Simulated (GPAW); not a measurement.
Two runs on BaZnPF (P4/nmm).

```cif
data_structure
_symmetry_space_group_name_H-M 'P 1'
_symmetry_Int_Tables_number 1
_cell_length_a 4.1563
_cell_length_b 4.1563
_cell_length_c 9.4574
_cell_angle_alpha 90.000
_cell_angle_beta 90.000
_cell_angle_gamma 90.000
_cell_volume 163.38
loop_
_atom_site_label
_atom_site_type_symbol
_atom_site_fract_x
_atom_site_fract_y
_atom_site_fract_z
_atom_site_occupancy
Ba1 Ba 0.50000 0.00000 0.33177 1
Ba2 Ba 0.00000 0.50000 0.66823 1
Zn3 Zn 0.50000 0.50000 0.00000 1
Zn4 Zn 0.00000 0.00000 0.00000 1
P5 P 0.00000 0.50000 0.14910 1
P6 P 0.50000 0.00000 0.85090 1
F7 F 0.50000 0.50000 0.50000 1
F8 F 0.00000 0.00000 0.50000 1
```

The cell and positions come from the Crystallography Open Database and are kept as given unless a step says otherwise. Spin-orbit coupling is left out unless a run names it.

The first (GPAW, G0W0 on PBE, PAW, 4×4×1 mesh, 123 bands, screening to 48 eV, Godby-Needs plasmon pole) moved the gap on the mesh from 0.46 eV to 1.45 eV.

Question: What gap does the second give (GPAW, one-shot HSE06 on PBE, PAW, 4×4×1 mesh, static)?

1.19 eV, that is −0.25 eV from the first. A hybrid holds a fixed share of exchange, and no screening is computed.

The 4×4×1 mesh is coarse for this cell, which bears on the long-range parts of exchange and screening.

Wall times in the study that this comes from, which may hold more runs than are used here (GPAW, BaZnPF, 8 atoms, cutoff 600 eV), all on 4 MPI ranks of Arm Neoverse V1, shared host:

| run | level | k-mesh | bands | screening cutoff | frequencies | wall time |
| --- | --- | --- | --- | --- | --- | --- |
| SCF | PBE | 6×6×4 | – | – | – | 4.3 min |
| states at fixed density | PBE | 4×4×1 | 275 | – | – | 2.5 min |
| G0W0 | PBE | 4×4×1 | 123 | 48 eV | plasmon pole | 43 s |
| hybrid levels | HSE06 on PBE | 4×4×1 | – | – | – | 4.5 s |

Each time is that of one step. Some steps read the files of earlier runs, which need not all be listed here.

[Paths, hosts, dates, memory and timing lines, banners, echoed tables and standing remarks are left out of the program output.]

[Logs are printed without paths, hosts, clocks, repeated set-up lines and the standing remarks that a program may print on its own settings, such as how far it seeks lower states.]

[Runs of the session that timed out or met a known fault of the program may be left out.]

[Hosts, paths, dates, database ids (printed as entryN), source tags and the programs' standing remarks are cut or masked in the printed files.]
